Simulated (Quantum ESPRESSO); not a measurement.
# Calculated records

```
! title: Na (Im-3m): phonons by linear response
! method: DFT LDA, scalar-relativistic, plane waves, PseudoDojo norm-conserving pseudopotentials
! program: Quantum ESPRESSO 7.5
! settings of one run: cutoff 97 Ry, 12×12×12 k-mesh, Marzari-Vanderbilt occupations, smearing width 0.02 Ry, response threshold 1.00e-18, 4×4×4 q-mesh
! notes: The database entry behind the starting cell differs from later determinations by our own check (0.1 to 0.3 % short, probably kX units). In a metal the frequencies hang on the k mesh and the smearing, most of all near Kohn anomalies.
! space group after relaxation: Im-3m
! volume per atom: 33.3 Å³
! q mesh: 4×4×4
! lowest mode on the q mesh (acoustic ones at the zone centre apart): 21.8 cm⁻¹
! zero-point energy per atom: 16.8 meV
! heat capacity at 300 K: 24.5 J/(mol atoms K)
! vibrational entropy at 300 K: 47.9 J/(mol atoms K)
! imaginary modes on the q mesh: none
CELL_PARAMETERS angstrom
2.02705 2.02705 2.02705
-2.02705 2.02705 2.02705
-2.02705 -2.02705 2.02705
ATOMIC_POSITIONS crystal
Na 0.00000 0.00000 0.00000
```

Measured cost of this study's runs, whether or not they are used above (LDA, Na, 1 atom), on shared hosts:

| program | run | k-mesh | cutoff | q-mesh | hardware | runs | wall time |
| --- | --- | --- | --- | --- | --- | --- | --- |
| Quantum ESPRESSO's pw.x | SCF | 6×6×6 | 97 Ry | – | 4 MPI ranks of Arm Neoverse V2 | 1 | 1.7 s |
| Quantum ESPRESSO's pw.x | cell relaxation | 12×12×12 | 116 Ry | – | 4 MPI ranks of Arm Neoverse V2 | 1 | 72 s |
| Quantum ESPRESSO's pw.x | SCF | 12×12×12 | 97 Ry | – | 4 MPI ranks of Arm Neoverse V2 | 1 | 7.7 s |
| Quantum ESPRESSO's ph.x | phonons by linear response | 12×12×12 | 97 Ry | 4×4×4 | 4 MPI ranks of Arm Neoverse V2 | 1 | 33 min |
| Quantum ESPRESSO's q2r.x | real-space force constants | 12×12×12 | 97 Ry | 4×4×4 | 1 thread of Arm Neoverse V2 | 1 | 0.46 s |
| Quantum ESPRESSO's matdyn.x | phonon dispersion | 12×12×12 | 97 Ry | 4×4×4 | 1 thread of Arm Neoverse V2 | 2 | 0.46 s each |
| Quantum ESPRESSO's matdyn.x | phonon density of states | 12×12×12 | 97 Ry | 4×4×4 | 1 thread of Arm Neoverse V2 | 1 | 1.4 s |

Each time is that of one step. Some steps read the files of earlier runs, which need not all be listed here.

[Host names and launcher messages were left out of these logs when they were recorded.]

[Logs are printed without paths, hosts, clocks, repeated set-up lines and the standing remarks that a program may print on its own settings, such as how far it seeks lower states.]

[Hosts, paths, dates, database ids (printed as entryN), source tags and the programs' standing remarks are cut or masked in the printed files.]
